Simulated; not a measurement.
# C_i (6-fold void) in SiC (P6_3mc), charge −2

Wanted: the geometry of C_i (6-fold void) at charge −2 in SiC (P6_3mc), and the states that it brings. We take a cell of 108 host atoms with 1 C put in.

Main program and level: unnamed code; plane-wave PAW DFT, r2SCAN and PBEsol; relaxation and single points of a defect supercell at fixed charge in a uniform background.

## 1. The structure

The cell holds 109 atoms: 54 Si and 55 C. Its edges and angles: a = 9.236 Å, b = 9.236 Å, c = 15.108 Å, α = 90.0°, β = 90.0°, γ = 120.0°. It derives from SiC (space group P6_3mc). Nearest the centre at fractional (0.111, 0.222, 0.437): C109 at 0.00 Å, Si5 at 2.01 Å, Si53 at 2.01 Å, Si17 at 2.01 Å, C8 at 2.01 Å, C56 at 2.01 Å, C20 at 2.01 Å, Si74 at 2.37 Å. The cell carries charge −2.

Known beforehand: the electronic dielectric constant, (7.09, 7.09, 7.35), and the static one, (10.43, 10.43, 10.95), computed on the host (DFPT, PBEsol, on the r2SCAN cell), and a cell off the functional's own equilibrium shifts the ionic part.

The cell's shortest repeat is 9.2 Å.

Spin is on, and the cell's moment is fixed at 2 μB.

## 2. Relaxing the atoms, r2SCAN

Random displacements of about 0.05 Å break the site symmetry at the start, so that the relaxation can reach a distorted minimum if there is one. Forces are taken at one point at (¼, ¼, ¼). The cell holds 2 electrons more than the neutral one, with a uniform background that keeps it neutral on the whole. The moment is locked at 2 μB to get this spin state; other moments, where tried, are runs of their own.

File qm2_M2.relax/input.yaml:

```yaml
crystal:
  lattice:
    - [9.23599493, 0.0, 0.0]
    - [-4.61799746, 7.99860624, 0.0]
    - [0.0, 0.0, 15.1078644]
  atoms:
    - { symbol: Si, position: [0.11111111, 0.22222222, 0.8329854] }
    - { symbol: Si, position: [0.22222222, 0.11111111, 0.3329854] }
    - { symbol: Si, position: [0.22222222, 0.11111111, 0.66650102] }
    - { symbol: Si, position: [0.11111111, 0.22222222, 0.16650102] }
    - { symbol: Si, position: [0.0, 0.0, 0.49972248] }
[... 2 atom lines left out ...]
    - { symbol: C, position: [0.0, 0.0, 0.37436694] }
    - { symbol: C, position: [0.11111111, 0.22222222, 0.70799668] }
    - { symbol: C, position: [0.22222222, 0.11111111, 0.20799668] }
    - { symbol: C, position: [0.22222222, 0.11111111, 0.54152848] }
[... 2 atom lines left out ...]
    - { symbol: Si, position: [0.22222222, 0.44444444, 0.3329854] }
    - { symbol: Si, position: [0.22222222, 0.44444444, 0.66650102] }
[... 1 atom line left out ...]
    - { symbol: Si, position: [0.0, 0.33333333, 0.49972248] }
[... 2 atom lines left out ...]
    - { symbol: C, position: [0.0, 0.33333333, 0.37436694] }
[... 1 atom line left out ...]
    - { symbol: C, position: [0.22222222, 0.44444444, 0.20799668] }
    - { symbol: C, position: [0.22222222, 0.44444444, 0.54152848] }
[... 2 atom lines left out ...]
    - { symbol: Si, position: [0.22222222, 0.77777778, 0.3329854] }
[... 2 atom lines left out ...]
    - { symbol: Si, position: [0.0, 0.66666667, 0.49972248] }
[... 2 atom lines left out ...]
    - { symbol: C, position: [0.0, 0.66666667, 0.37436694] }
[... 2 atom lines left out ...]
    - { symbol: C, position: [0.22222222, 0.77777778, 0.54152848] }
[... 2 atom lines left out ...]
    - { symbol: Si, position: [0.55555556, 0.11111111, 0.3329854] }
[... 2 atom lines left out ...]
    - { symbol: Si, position: [0.33333333, 0.0, 0.49972248] }
[... 2 atom lines left out ...]
    - { symbol: C, position: [0.33333333, 0.0, 0.37436694] }
[... 2 atom lines left out ...]
    - { symbol: C, position: [0.55555556, 0.11111111, 0.54152848] }
[... 2 atom lines left out ...]
    - { symbol: Si, position: [0.55555556, 0.44444444, 0.3329854] }
[... 2 atom lines left out ...]
    - { symbol: Si, position: [0.33333333, 0.33333333, 0.49972248] }
[... 2 atom lines left out ...]
    - { symbol: C, position: [0.33333333, 0.33333333, 0.37436694] }
[... 2 atom lines left out ...]
    - { symbol: C, position: [0.55555556, 0.44444444, 0.54152848] }
[... 2 atom lines left out ...]
    - { symbol: Si, position: [0.55555556, 0.77777778, 0.3329854] }
[... 2 atom lines left out ...]
    - { symbol: Si, position: [0.33333333, 0.66666667, 0.49972248] }
[... 2 atom lines left out ...]
    - { symbol: C, position: [0.33333333, 0.66666667, 0.37436694] }
[... 2 atom lines left out ...]
    - { symbol: C, position: [0.55555556, 0.77777778, 0.54152848] }
[... 2 atom lines left out ...]
    - { symbol: Si, position: [0.88888889, 0.11111111, 0.3329854] }
    - { symbol: Si, position: [0.88888889, 0.11111111, 0.66650102] }
[... 1 atom line left out ...]
    - { symbol: Si, position: [0.66666667, 0.0, 0.49972248] }
[... 2 atom lines left out ...]
    - { symbol: C, position: [0.66666667, 0.0, 0.37436694] }
[... 1 atom line left out ...]
    - { symbol: C, position: [0.88888889, 0.11111111, 0.20799668] }
    - { symbol: C, position: [0.88888889, 0.11111111, 0.54152848] }
[... 2 atom lines left out ...]
    - { symbol: Si, position: [0.88888889, 0.44444444, 0.3329854] }
[... 2 atom lines left out ...]
    - { symbol: Si, position: [0.66666667, 0.33333333, 0.49972248] }
[... 2 atom lines left out ...]
    - { symbol: C, position: [0.66666667, 0.33333333, 0.37436694] }
[... 2 atom lines left out ...]
    - { symbol: C, position: [0.88888889, 0.44444444, 0.54152848] }
[... 2 atom lines left out ...]
    - { symbol: Si, position: [0.88888889, 0.77777778, 0.3329854] }
[... 2 atom lines left out ...]
    - { symbol: Si, position: [0.66666667, 0.66666667, 0.49972248] }
[... 2 atom lines left out ...]
    - { symbol: C, position: [0.66666667, 0.66666667, 0.37436694] }
[... 2 atom lines left out ...]
    - { symbol: C, position: [0.88888889, 0.77777778, 0.54152848] }
[... 1 atom line left out ...]
    - { symbol: C, position: [0.111111, 0.222222, 0.437048] }
  host:
    repeats: [3, 3, 1]
    atoms:
      - { symbol: Si, position: [0.33333333, 0.66666667, 0.8329854] }
      - { symbol: Si, position: [0.66666667, 0.33333333, 0.3329854] }
      # ... 10 more atoms of the perfect host
total_charge: -2
basis:
  ecutwfc: 500
  xc_grid: 2
hamiltonian:
  xc: r2scan
  pseudopotentials: { kind: paw, paw: { folder: soft_1 } }
kpoints:
  mp_grid: { grid: [1, 1, 1], shift: [0.25, 0.25, 0.25] }
magnetization:
  spin_polarized: true
  initial_magnetization: 2
  spin_locking: { lock_magnetization: hard }
scf:
  occupations: { method: fixed }
  max_iter: 80
output:
  forces: true
  charged_corrections:
    epsilon: [7.09, 7.09, 7.35]
    static_epsilon: [10.43, 10.43, 10.95]
    defect_position: [0.111111, 0.222222, 0.437048]
relax:
  f_tol: 0.02
  max_steps: 80
  random_displacement: { amplitude: 0.05, seed: 8856 }
checkpoint:
  write: "../qm2_M2.relax.run"
  compress: false
  write_wavefunctions: true
  write_every: 100000
```

Command:

```console
> dft run input.yaml --threads 4 --pin off --max-ram 15073MiB --backend cpu --events-out ev --progress --plain --runs-dir out
```

Numbers of over 12 decimals in the logs are rounded to 6 here.

The program printed:

```text
[... repeated set-up lines and file paths are left out, and long positions are rounded to six places ...]
Warning: This run holds its total moment fixed (magnetization.spin_locking.lock_magnetization: hard) and mixes its density by anderson or broyden (scf.mixing.algorithm, typed or taken by auto). [...]
Engine: dft, aarch64-unknown-linux-gnu
Pseudopotentials: kind: paw
Pseudopotential: Si, paw, valence charge 4, recommended cutoff 500 eV (meta_gga), soft_1/Si.paw
Pseudopotential: C, paw, valence charge 4, recommended cutoff 500 eV (meta_gga), soft_1/C.paw
Functional definition: r2SCAN
  parameter k0 = 0.174
  parameter k1 = 0.065
  parameter a1 = 4.9479
  exchange = r2scan_x(k0 = k0, k1 = k1, a1 = a1)
  correlation = r2scan_c
Crystal: 109 atoms, lattice volume = 1116.095 Å³
Basis set: ecut = 500 eV, 28399 PW (Γ), exchange–correlation on 144×144×240 points (8 copies of the dense FFT grid, shifted against one another)
Bands: 329, of which v1, the nominal top of the filled ones, is band 219 counted from 1 (218 counted from 0)
Symmetry: 1 space group operations
k-points: 1
Non-local potential: Si, projectors of the file, l = 0: 2, l = 1: 2, l = 2: 1
Non-local potential: C, projectors of the file, l = 0: 2, l = 1: 2, l = 2: 1
PAW form: soft (Blöchl's): semilocal exchange-correlation on the pseudo side does not see the compensation charge
PAW frozen core: Si, regenerated for the run's functional (the file was generated under x = pbe(κ = 0.804, μ = 0.219515), c = pbe(β = 0.066725))
PAW frozen core: C, regenerated for the run's functional (the file was generated under x = pbe(κ = 0.804, μ = 0.219515), c = pbe(β = 0.066725))
PAW one-centre angular grid: Si, 302 points (default); XC on 160 Gauss nodes
PAW one-centre angular grid: C, 302 points (default); XC on 219 of its mesh's 2255 points in the sphere
Initial density: superposition of atomic densities (chi_scale 0.1, normalization cell)
Starting moments: Σ|m| = 2 μB on 109 of 109 sites
Initial wavefunctions: pseudopotential atomic-orbital guess
Functional: x = r2scan, c = r2scan; τ floored in thin density (d = 2e-4 eV/Å³)
SCF iter   1: F=—  HF=-48419.178078 eV  |F-HF|=—  |Δ(HF+E_count)|=         —  Δρ=7.22e-2 (↑7.22e-2 ↓7.09e-2)  dr2=2.86e2  dr2_τ=7.58e0  dr2_m=5.17e-1  M=2.000 μB ∫|m|=2.018 μB  β_m=1.20  ethr=3.10e-3  ⟨swp⟩=5.0  Hψ=2250  notcnv=0  defer=212
preconditioner: auto → Resta (q_TF=auto, 2.334 Å⁻¹)  ε∞=3.9  [insulator: Δε(μ)=0.128 eV  Ē_g=13.715 eV  n_scr=244 (ndim 8)  ℏωp=23.3 eV  f_vac=0.000  ε∞_Penn≈3.9]
spin=Collinear: Resta preconditioning applied to the charge; magnetization (m = ρ↑ − ρ↓) channel mixes plain (no charge-response kernel on spin).
SCF iter   2: F=—  HF=-48364.667095 eV  |F-HF|=—  |Δ(HF+E_count)|=    5.45e1  Δρ=4.13e-2 (↑4.13e-2 ↓4.12e-2)  dr2=9.01e1  dr2_τ=4.13e-1  dr2_m=5.01e-2  M=2.000 μB ∫|m|=2.903 μB  β_m=1.20  ethr=3.10e-3  ⟨swp⟩=3.0  Hψ=1131  notcnv=0  defer=213  κ⁻¹=1.0e0(r=1)
SCF iter   3: F=—  HF=-48348.445215 eV  |F-HF|=—  |Δ(HF+E_count)|=    1.62e1  Δρ=1.65e-2 (↑1.65e-2 ↓1.65e-2)  dr2=9.30e0  dr2_τ=6.29e-2  dr2_m=1.54e-2  M=2.000 μB ∫|m|=3.480 μB  β_m=1.20  ethr=3.10e-3  ⟨swp⟩=3.0  Hψ=1015  notcnv=0  defer=215  κ⁻¹=8.8e-2(r=2)
SCF iter   4: F=—  HF=-48349.104933 eV  |F-HF|=—  |Δ(HF+E_count)|=   6.60e-1  Δρ=1.04e-2 (↑1.03e-2 ↓1.04e-2)  dr2=2.68e0  dr2_τ=1.50e-2  dr2_m=1.66e-3  M=2.000 μB ∫|m|=3.391 μB  β_m=1.20  ethr=2.12e-3  ⟨swp⟩=3.0  Hψ=965  notcnv=0  defer=216  κ⁻¹=4.7e-3(r=3)
SCF iter   5: F=—  HF=-48349.529594 eV  |F-HF|=—  |Δ(HF+E_count)|=   4.25e-1  Δρ=2.94e-3 (↑2.94e-3 ↓2.91e-3)  dr2=2.42e-1  dr2_τ=2.37e-3  dr2_m=1.41e-3  M=2.000 μB ∫|m|=3.227 μB  β_m=1.20  ethr=6.13e-4  ⟨swp⟩=2.0  Hψ=573  notcnv=0  defer=214  κ⁻¹=1.3e-3(r=4)
SCF iter   6: F=—  HF=-48349.591096 eV  |F-HF|=—  |Δ(HF+E_count)|=   6.15e-2  Δρ=7.96e-4 (↑7.81e-4 ↓7.96e-4)  dr2=1.76e-2  dr2_τ=1.92e-4  dr2_m=3.89e-4  M=2.000 μB ∫|m|=3.237 μB  β_m=1.20  ethr=5.53e-5  ⟨swp⟩=2.5  Hψ=837  notcnv=0  defer=216  κ⁻¹=8.8e-5(r=5)
SCF iter   7: F=—  HF=-48349.595761 eV  |F-HF|=—  |Δ(HF+E_count)|=   4.66e-3  Δρ=4.76e-4 (↑4.55e-4 ↓4.76e-4)  dr2=5.48e-3  dr2_τ=4.03e-5  dr2_m=3.08e-5  M=2.000 μB ∫|m|=3.280 μB  β_m=1.20  ethr=4.03e-6  ⟨swp⟩=3.0  Hψ=896  notcnv=0  defer=216  κ⁻¹=1.7e-5(r=6)
SCF iter   8: F=—  HF=-48349.596500 eV  |F-HF|=—  |Δ(HF+E_count)|=   7.38e-4  Δρ=2.55e-4 (↑2.55e-4 ↓2.42e-4)  dr2=1.42e-3  dr2_τ=1.30e-5  dr2_m=2.48e-5  M=2.000 μB ∫|m|=3.286 μB  β_m=1.20  ethr=1.25e-6  ⟨swp⟩=2.0  Hψ=1100  notcnv=0  defer=216  κ⁻¹=6.8e-6(r=7)
SCF iter   9: F=—  HF=-48349.597215 eV  |F-HF|=—  |Δ(HF+E_count)|=   7.15e-4  Δρ=7.07e-5 (↑7.07e-5 ↓6.99e-5)  dr2=1.93e-4  dr2_τ=1.54e-6  dr2_m=4.92e-6  M=2.000 μB ∫|m|=3.282 μB  β_m=1.20  ethr=3.24e-7  ⟨swp⟩=2.0  Hψ=887  notcnv=0  defer=216  κ⁻¹=1.3e-6(r=8)
SCF iter  10: F=—  HF=-48349.597293 eV  |F-HF|=—  |Δ(HF+E_count)|=   7.87e-5  Δρ=2.92e-5 (↑2.66e-5 ↓2.92e-5)  dr2=2.94e-5  dr2_τ=1.51e-7  dr2_m=3.79e-7  M=2.000 μB ∫|m|=3.279 μB  β_m=1.20  ethr=4.42e-8  ⟨swp⟩=2.5  Hψ=888  notcnv=0  defer=216  κ⁻¹=6.4e-7(r=8)
SCF iter  11: F=-48349.597288 eV  HF=-48349.597292 eV  |F-HF|=3.77e-6  |Δ(HF+E_count)|=   1.64e-6  Δρ=1.42e-5 (↑1.42e-5 ↓1.33e-5)  dr2=6.05e-6  dr2_τ=3.67e-8  dr2_m=6.74e-8  M=2.000 μB ∫|m|=3.277 μB  ethr=2.28e-9  ⟨swp⟩=4.5  Hψ=1875  notcnv=0
SCF 1 converged in 11 iterations: F = -48349.597288 eV  dr2 = 6.05e-6
  greatest PAW one-centre occupation: 0.799 electrons in one spin orbital (limit 2), on the C atom at site 108 (counted from 0), in its partial waves of l = 0
relax step   1: F+E_penalty+E_count = -48349.59728780 eV  Δ(F+E_penalty+E_count) = +0.000e0 eV  max|allowed force component| = 2.699e0 eV/Å  Δτ_max = 0.0000 Å  (11 SCF iters, dr2 threshold 1.00e-5 eV, accepted)
[... the SCF cycles and remarks between the steps are left out from here to the last step ...]
relax step   2: F+E_penalty+E_count = -48352.94833708 eV  Δ(F+E_penalty+E_count) = -3.351e0 eV  max|allowed force component| = 1.292e0 eV/Å  Δτ_max = 0.1006 Å  (7 SCF iters, dr2 threshold 1.00e-4 eV, accepted)
relax step   3: F+E_penalty+E_count = -48354.14487453 eV  Δ(F+E_penalty+E_count) = -1.197e0 eV  max|allowed force component| = 7.830e-1 eV/Å  Δτ_max = 0.2000 Å  (8 SCF iters, dr2 threshold 1.00e-4 eV, accepted)
relax step   4: F+E_penalty+E_count = -48354.40811249 eV  Δ(F+E_penalty+E_count) = -2.632e-1 eV  max|allowed force component| = 3.295e-1 eV/Å  Δτ_max = 0.0881 Å  (8 SCF iters, dr2 threshold 1.00e-4 eV, accepted)
[...]
SCF iter   1: F=—  HF=-48356.902285 eV  |F-HF|=—  |Δ(HF+E_count)|=         —  Δρ=9.95e-5 (↑9.62e-5 ↓9.95e-5)  dr2=4.87e-4  dr2_τ=1.03e-4  dr2_m=3.03e-6  M=2.000 μB ∫|m|=2.215 μB  β_m=1.20  ethr=1.87e-6  ⟨swp⟩=5.0  Hψ=1200  notcnv=0  defer=216
SCF iter   2: F=—  HF=-48356.902286 eV  |F-HF|=—  |Δ(HF+E_count)|=   1.48e-6  Δρ=7.14e-5 (↑7.10e-5 ↓7.14e-5)  dr2=2.45e-4  dr2_τ=2.30e-7  dr2_m=8.43e-8  M=2.000 μB ∫|m|=2.215 μB  β_m=1.20  ethr=1.11e-7  ⟨swp⟩=2.5  Hψ=1058  notcnv=0  defer=216  κ⁻¹=1.0e0(r=1)
SCF iter   3: F=—  HF=-48356.902181 eV  |F-HF|=—  |Δ(HF+E_count)|=   1.05e-4  Δρ=3.31e-5 (↑3.31e-5 ↓3.29e-5)  dr2=4.72e-5  dr2_τ=9.11e-8  dr2_m=4.50e-8  M=2.000 μB ∫|m|=2.215 μB  β_m=1.20  ethr=5.59e-8  ⟨swp⟩=3.0  Hψ=870  notcnv=0  defer=216  κ⁻¹=2.6e-1(r=2)
SCF iter   4: F=—  HF=-48356.901775 eV  |F-HF|=—  |Δ(HF+E_count)|=   4.06e-4  Δρ=1.20e-5 (↑1.20e-5 ↓1.18e-5)  dr2=5.37e-6  dr2_τ=1.76e-8  dr2_m=1.06e-8  M=2.000 μB ∫|m|=2.215 μB  β_m=1.20  ethr=1.08e-8  ⟨swp⟩=2.0  Hψ=778  notcnv=0  defer=211  κ⁻¹=1.5e-2(r=3)
SCF iter   5: F=—  HF=-48356.901776 eV  |F-HF|=—  |Δ(HF+E_count)|=   4.40e-7  Δρ=5.97e-6 (↑5.97e-6 ↓5.97e-6)  dr2=1.18e-6  dr2_τ=4.92e-9  dr2_m=2.81e-9  M=2.000 μB ∫|m|=2.215 μB  β_m=1.20  ethr=1.23e-9  ⟨swp⟩=3.0  Hψ=906  notcnv=0  defer=211  κ⁻¹=1.4e-3(r=4)
SCF iter   6: F=—  HF=-48356.901776 eV  |F-HF|=—  |Δ(HF+E_count)|=   2.34e-7  Δρ=2.45e-6 (↑2.40e-6 ↓2.45e-6)  dr2=1.57e-7  dr2_τ=1.08e-9  dr2_m=3.81e-9  M=2.000 μB ∫|m|=2.215 μB  β_m=1.20  ethr=2.70e-10  ⟨swp⟩=2.0  Hψ=832  notcnv=0  defer=211  κ⁻¹=3.9e-4(r=5)
SCF iter   7: F=-48356.901776 eV  HF=-48356.901776 eV  |F-HF|=4.25e-9  |Δ(HF+E_count)|=   6.32e-8  Δρ=1.12e-6 (↑1.12e-6 ↓1.12e-6)  dr2=4.42e-8  dr2_τ=2.16e-10  dr2_m=3.53e-10  M=2.000 μB ∫|m|=2.215 μB  ethr=2.28e-11  ⟨swp⟩=4.0  Hψ=1547  notcnv=0
SCF 21 converged in 7 iterations: F = -48356.901776 eV  dr2 = 4.42e-8
relax step  21: F+E_penalty+E_count = -48356.90177605 eV  Δ(F+E_penalty+E_count) = -3.635e-4 eV  max|allowed force component| = 8.678e-3 eV/Å  Δτ_max = 0.0021 Å  (7 SCF iters, accepted)
NSCF: frozen V_eff on 1 k-points
the band table was solved once a step of the walk had ended and its energy, with any forces and stress, was formed, with the checks that follow a solve (3326 applications of the Hamiltonian). They found nothing against the state; [...]
iter 1 solved again at ethr=1.01e-11 eV; its pass at ethr=3.10e-3 eV (dr2=4.43e-8 eV) is discarded
SCF iter   1: F=—  HF=-48356.901776 eV  |F-HF|=—  |Δ(HF+E_count)|=         —  Δρ=1.12e-6 (↑1.12e-6 ↓1.12e-6)  dr2=4.43e-8  dr2_τ=2.16e-10  dr2_m=3.52e-10  M=2.000 μB ∫|m|=2.215 μB  β_m=1.20  ethr=1.01e-11  ⟨swp⟩=1.0  Hψ=1830  notcnv=0
SCF iter   2: F=-48356.901776 eV  HF=-48356.901776 eV  |F-HF|=7.19e-9  |Δ(HF+E_count)|=   5.98e-9  Δρ=8.12e-7 (↑8.11e-7 ↓8.12e-7)  dr2=2.09e-8  dr2_τ=1.07e-10  dr2_m=1.87e-11  M=2.000 μB ∫|m|=2.215 μB  ethr=1.01e-11  ⟨swp⟩=3.0  Hψ=1281  notcnv=0
SCF 22 converged in 2 iterations: F = -48356.901776 eV  dr2 = 2.09e-8
NSCF: frozen V_eff on 1 k-points
the band table was solved once a step of the walk had ended and its energy, with any forces and stress, was formed, with the checks that follow a solve (2139 applications of the Hamiltonian). They found nothing against the state; [...]
SCF converged after 2 iterations
Stability not checked: this state was not tested for a lower state beside it, because the mixer in use, unlike msr1, does not test its closes by its own steps (another_mixer; see scf.mixing.algorithm and scf.lower_state_search)
Magnetization: 2.0000 μB (220.0000 up, 218.0000 down)
Absolute magnetization: 2.2214 μB (∫|ρ↑−ρ↓|, with the PAW one-centre terms)
Spin contamination: 0.0077 ħ² per cell (⟨S²⟩ above its minimum at these occupations)
Per-site moments (μB) at R_I (Å): [(0.00101833, 0.775591), (0.00615437, 0.782699), (0.015265, 0.732124), [... 106 left out ...]
Free energy (F): -48356.901776 eV
Harris-Foulkes:  -48356.901776 eV  (|F-HF|=7.19e-9)
Internal energy: -48356.901776 eV  (E = F + TS)
E sigma→0 (E₀):  -48356.901776 eV
Fermi energy:    12.150628 (↑ 12.201939, ↓ 11.201364) eV
--- Per-component energies (eV) ---
  E_band       = 1418.179437
  E_kinetic    = 7361.080242
  E_local      = -5266.564246  (includes V_loc(G=0)·N_el)
  E_nonlocal   = 2414.474344
  E_hartree    = 1796.015135
  E_xc         = -5554.152381
  E_vxc        = -6468.702897  (∫ρ·V_xc dr)
  E_paw        = -33579.343065  (= ΣΔE_a)
  E_vpaw       = -516.110884  (= ΣTr[D̂ρ^β])
  E_aug_tail   = 0.000805  (compensation charges beyond the density's cutoff)
  E_vtau       = 301.971820  (kinetic-family band-sum trace: ∫τ·v_τ [+ j·A + Jᵃ·Aᵃ] dr)
  E_ewald      = -15522.922659
  E_core_change = -5.489951  (= ΣΔE_core)
  E_smearing   = -0.000000  (= −TS)
  E_closure    = -0.000000  (closes the sum)
  E_deformation_potential = -36.381886  (in the stress; not in F)
  Σ components = -48356.901776   (vs F -48356.901776, Δ=0.00e0)
--- Forces (eV/Å), atoms counted from 1 ---
  atom   1  Si     0.00182657    -0.00098982    -0.00161468
  atom   2  Si    -0.00490684     0.00230958    -0.00427554
  [... 2 atoms left out ...]
  atom   5  Si    -0.00087317     0.00295238    -0.00063608
  [... 2 atoms left out ...]
  atom   8  C      0.00106851    -0.00462630     0.00257827
  [... 5 atoms left out ...]
  atom  14  Si     0.00037881     0.00043107    -0.00337703
  [... 2 atoms left out ...]
  atom  17  Si    -0.00229220    -0.00394131     0.00090109
  [... 2 atoms left out ...]
  atom  20  C      0.00079569     0.00004179    -0.00351704
  [... 32 atoms left out ...]
  atom  53  Si    -0.00158769     0.00372736     0.00516674
  [... 2 atoms left out ...]
  atom  56  C      0.00213204     0.00299687    -0.00339320
  [... 17 atoms left out ...]
  atom  74  Si    -0.00007756    -0.00028196     0.00160795
  [... 34 atoms left out ...]
  atom 109  C      0.00303909    -0.00867179     0.00120429
  max |Σ_I F_I| component: 1.89e-2 eV/Å
--- Charged-cell corrections in eV (Makov–Payne, q = -2.000 e, ε = [10.430, 10.430, 10.950]) ---
  F (periodic)     = -48356.901776  (uncorrected; the corrections below are reported, never added to it)
  E_corr1          = +0.666091  (monopole, q²α_M/2ε̄L, of the cell on which ε is isotropic)
  F Makov-Payne    = -48356.235685  (F + E_corr1; no measured alignment; for a localised charge, not one spread in a band: unchecked)
  no potential alignment in this run, which stands beside a crystal: run the host's input off dft write-host-input, and read the two finished runs by dft place-levels (neither reads a slab, a wire or a sheet, whose cell leaves a vacuum)
--- Band table (eV) ---
  k-point 0 ↑: bands = ["-6.7392", "-6.3637", "-6.1149", "-5.9702", [... 321 left out ...] "18.2022", "18.2321", "18.2754", "18.2868"]
  k-point 0 ↓: bands = ["-6.5537", "-6.2897", "-6.0720", "-5.9506", [... 321 left out ...] "18.2323", "18.2608", "18.3042", "18.3147"]
--- Relaxed structure (21 steps of the walk, 18 accepted, 0 SCFs on fresh bases) ---
  F+E_penalty+E_count = -48356.90177605 eV   max|allowed force component| = 8.678e-3 eV/Å
  atoms:
    - { symbol: Si, position: [0.111646, 0.220810, 0.832571] }
    - { symbol: Si, position: [0.219342, 0.120067, 0.339554] }
    [... 2 atoms left out ...]
    - { symbol: Si, position: [-0.003692, -0.000821, 0.497332] }
    [... 2 atoms left out ...]
    - { symbol: C, position: [-0.011393, -0.005429, 0.370054] }
    [... 5 atoms left out ...]
    - { symbol: Si, position: [0.221734, 0.454530, 0.328253] }
    [... 2 atoms left out ...]
    - { symbol: Si, position: [0.001710, 0.333047, 0.498702] }
    [... 2 atoms left out ...]
    - { symbol: C, position: [0.000290, 0.336061, 0.373116] }
    [... 32 atoms left out ...]
    - { symbol: Si, position: [0.352501, 0.379377, 0.487249] }
    [... 2 atoms left out ...]
    - { symbol: C, position: [0.342882, 0.357353, 0.363357] }
    [... 17 atoms left out ...]
    - { symbol: Si, position: [0.886121, 0.111996, 0.331766] }
    [... 34 atoms left out ...]
    - { symbol: C, position: [0.206824, 0.174782, 0.495124] }
```

Elapsed: 22 min, on 4 threads of Arm Neoverse V2, shared host; peak memory 5.3 GiB.

(Part 1 of 2 ends here.)

[Logs are printed without paths, hosts, clocks, repeated set-up lines and the standing remarks that a program may print on its own settings, such as how far it seeks lower states.]

[Hosts, paths, dates, database ids (printed as entryN), source tags and the programs' standing remarks are cut or masked in the printed files.]

[A defect's name tells the site on which it was built; relaxed atoms can leave that site.]

[For some hosts the program warned that the k-mesh of the response run may be too coarse for force constants and the static dielectric constant; such warnings are not shown here.]
